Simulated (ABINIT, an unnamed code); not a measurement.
Planning a run of ABINIT 10.8.3.22 (patched build) on BN (Qingsongite). The input:

```
acell 3*1.0 Angstrom
rprim 
  -0.000000000000 1.807500000000 1.807500000000
  1.807500000000 0.000000000000 1.807500000000
  1.807500000000 1.807500000000 -0.000000000000
ntypat 2
znucl 5 7
natom 2
typat 1 2
xred 
  0.000000000000 0.000000000000 0.000000000000
  0.250000000000 0.250000000000 0.250000000000
pp_dirpath "pseudos"
pseudos "B.upf, N.upf"
ecut 36
ngkpt 8 8 8
nshiftk 1
shiftk 0 0 0
kptopt 1
chksymbreak 0
iscf -2
irdden 1
istwfk *1
nband 38
nbdbuf 4
tolwfr 1e-09
nstep 60
prtvol 0
indata_prefix "in"
outdata_prefix "out"
tmpdata_prefix "tmp"
```

```sh
abinit run.abi > log
```

Question: Estimate wall time and host memory on 1 MPI rank of Arm Neoverse V1, shared host.

It took 16 s; on shared hardware allow 8.2 s to 33 s. Peak host memory was 0.07 GiB.

[Paths, hosts, dates, memory and timing lines, banners, echoed tables and standing remarks are left out of the program output.]

[Logs are printed without paths, hosts, clocks, repeated set-up lines and the standing remarks that a program may print on its own settings, such as how far it seeks lower states.]

[Runs of the session that timed out or met a known fault of the program may be left out.]

[Hosts, paths, dates, database ids (printed as entryN), source tags and the programs' standing remarks are cut or masked in the printed files.]

[G0W0 gaps are taken among the corrected bands and points alone; a level outside them can change the order at an edge.]

[Where the unnamed code stands beside ABINIT at settings called matched, ABINIT's density can come from a denser mesh and the files from another edition; pairs whose starting gaps differed by over 0.03 eV were left out, so agreement reads better than it is.]
